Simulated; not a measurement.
# AlAs (F-43m): G0W0 under other settings

A base run on AlAs (F-43m), then changed inputs.

Main program and level: unnamed code; G0W0 on PBE, plane waves, PAW; PAW set soft_1.

Report form: the programs' logs are mostly left out.

### 1. The structure

It takes space group F-43m (No. 216, cubic). Conventional cell: a = 5.661 Å, b = 5.661 Å, c = 5.661 Å, α = 90.00°, β = 90.00°, γ = 90.00°. Nearest to Al lie 4 As at 2.45 Å. Nearest to As lie 4 Al at 2.45 Å. Farther neighbours are not listed.

The cell and positions come from the Crystallography Open Database and are kept as given unless a step says otherwise.

### 2. The base run: 4×4×4 mesh, 102 empty bands, screening to 100 eV, PAW set soft_1 files

Now the one-shot GW correction: screening in the RPA, then the self-energy of the levels asked for. This step takes PAW set soft_1 files.

input.yaml

```yaml
crystal:
  lattice:
    - [0.0, 2.8304, 2.8304]
    - [2.8304, 0.0, 2.8304]
    - [2.8304, 2.8304, 0.0]
  atoms:
    - { symbol: Al, position: [0.0, 0.0, 0.0] }
    - { symbol: As, position: [0.25, 0.25, 0.25] }
kpoints:
  mp_grid: { grid: [4, 4, 4] }
hamiltonian:
  xc: pbe
  pseudopotentials: { kind: paw, paw: { folder: soft_1 } }
scf:
  occupations: { method: fixed }
gw:
  n_empty_bands: 102
  ecut_chi: 100
  qp_bands: [v2, c2]
  qp_kpoints: band_edges
  screening: { model: contour_deformation }
```

On the command line:

```bash
dft run input.yaml --threads 3 --pin off --max-ram 92160MiB --backend cuda --events-out ev --progress --plain --runs-dir out --devices 1 --max-vram 13GiB
```

Elapsed: 8 s, on 1 × NVIDIA H100 80GB HBM3 (shared by 6 runs) with 3 threads of AMD EPYC 7R13 (Zen 3), shared host; peak memory 1 GiB.

Numbers from this step:

- bands summed: 111
- RPA ε∞ on this mesh (eigenvalues): 14.33, 14.33, 14.33
- plane waves in the screening matrix: 113
- q-points in the mesh: 64
- G0W0 gap on the mesh: 1.980 eV
- k of the valence top: 0, 0, 0
- k of the conduction bottom: 0, -0.5, -0.5
- starting gap on the mesh: 1.421 eV
- Z at the valence top: 0.7700
- Z at the conduction bottom: 0.7883
- least direct G0W0 gap on the computed points: 3.037 eV

The gap on the mesh goes from 1.42 eV to 1.98 eV, a correction of +0.56 eV. Between the two edge states, bare exchange in place of the xc potential would open the gap by 5.77 eV, and correlation takes back 5.21 eV.

### 3. Variant: norm-conserving files, smooth pair densities

This step: G0W0 on PBE, plane waves, norm-conserving pseudopotentials.

input.yaml, the sections that differ from step 2:

```yaml
hamiltonian:
  xc: pbe
  pseudopotentials: { kind: nc }
gw:
  n_empty_bands: 73
  ecut_chi: 80
  qp_bands: [v2, c2]
  qp_kpoints: band_edges
  screening: { model: contour_deformation }
  pair_densities: pseudo
# crystal, kpoints, scf: as in step 2
```

Elapsed: 7.4 s, on 1 × NVIDIA H100 80GB HBM3 (shared by 6 runs) with 3 threads; peak memory 0.95 GiB; 5.9 s of CPU time.

The G0W0 gap on the mesh is 2.361 eV.

Against the base:

```
              setting            base          variant
                files  PAW set soft_1  norm-conserving
          empty bands             102               73
screening cutoff (eV)             100               80
       pair densities               -           pseudo
```

| quantity | variant | base |
| --- | --- | --- |
| starting gap on the mesh | 1.418 | 1.421 |
| G0W0 gap on the mesh | 2.361 | 1.980 |
| least direct G0W0 gap on the computed points | 3.033 | 3.037 |
| Z at the valence top | 0.771 | 0.770 |
| Z at the conduction bottom | 0.788 | 0.788 |

### 4. Variant: fewer bands

This step: G0W0 on PBE, plane waves, PAW; PAW set soft_1.

input.yaml, the sections that differ from step 3:

```yaml
hamiltonian:
  xc: pbe
  pseudopotentials: { kind: paw, paw: { folder: soft_1 } }
gw:
  n_empty_bands: 51
  ecut_chi: 60
  qp_bands: [v2, c2]
  qp_kpoints: band_edges
  screening: { model: contour_deformation }
# crystal, kpoints, scf: as in step 3
```

Elapsed: 10 s, on 1 × NVIDIA H100 80GB HBM3 (shared by 6 runs) with 3 threads; peak memory 0.99 GiB.

Against the base:

| setting | base | variant |
| --- | --- | --- |
| empty bands | 102 | 51 |
| screening cutoff (eV) | 100 | 60 |

| quantity | variant | base |
| --- | --- | --- |
| starting gap on the mesh | 1.421 | 1.421 |
| G0W0 gap on the mesh | 1.803 | 1.980 |
| least direct G0W0 gap on the computed points | 2.968 | 3.037 |
| Z at the valence top | 0.772 | 0.770 |
| Z at the conduction bottom | 0.789 | 0.788 |

### 5. Variant: other PAW set

This step: G0W0 on PBE, plane waves, PAW.

input.yaml, the sections that differ from step 4:

```yaml
hamiltonian:
  xc: pbe
  pseudopotentials: { kind: paw, source: dft }
gw:
  n_empty_bands: 102
  ecut_chi: 100
  qp_bands: [v2, c2]
  qp_kpoints: band_edges
  screening: { model: contour_deformation }
# crystal, kpoints, scf: as in step 4
```

Wall time 15 s (1 × NVIDIA H100 80GB HBM3 (shared by 6 runs) with 3 threads); peak memory 1.1 GiB.

The G0W0 gap on the mesh is 1.967 eV.

Against the base:

| setting | base | variant |
| --- | --- | --- |
| files | PAW set soft_1 | hard PAW |

| quantity | variant | base |
| --- | --- | --- |
| starting gap on the mesh | 1.419 | 1.421 |
| G0W0 gap on the mesh | 1.967 | 1.980 |
| least direct G0W0 gap on the computed points | 2.992 | 3.037 |
| Z at the valence top | 0.771 | 0.770 |
| Z at the conduction bottom | 0.789 | 0.788 |

### 6. Results

```
base                                         : 1.98 eV, 8 s
norm-conserving files, smooth pair densities : 2.36 eV, 7.4 s
fewer bands                                  : 1.80 eV, 10 s
other PAW set                                : 1.97 eV, 15 s
```

What this shows: Norm-conserving files, smooth pair densities: the gap moves by +0.38 eV (the plane-wave cutoff goes from 420 to 1142.88 eV). The variant differs from the base in files, empty bands, screening cutoff and pair densities together, so the change can't be laid to one of them. Fewer bands: the gap moves by −0.18 eV; such settings are too crude to quote. The variant differs from the base in empty bands and screening cutoff together, so the change can't be laid to one of them. Other PAW set: the gap moves by −0.01 eV (the plane-wave cutoff goes from 420 to 900 eV). All runs here use a coarse mesh and modest cutoffs; they test settings and are not final values. The 4×4×4 mesh is coarse for this cell (its supercell is 16 Å along the shortest edge). The RPA ε∞ on it, from the PBE start, is 14.33; such meshes misread the long-range screening, most where the gap is narrow. The many-body steps are scalar-relativistic: spin-orbit coupling is not in them.

[Paths, hosts, dates, memory and timing lines, banners, echoed tables and standing remarks are left out of the program output.]

[Logs are printed without paths, hosts, clocks, repeated set-up lines and the standing remarks that a program may print on its own settings, such as how far it seeks lower states.]

[Runs of the session that timed out or met a known fault of the program may be left out.]

[Cells called generated may have been cut or substituted from an entry of the Crystallography Open Database or the Materials Project.]

[Hosts, paths, dates, database ids (printed as entryN), source tags and the programs' standing remarks are cut or masked in the printed files.]
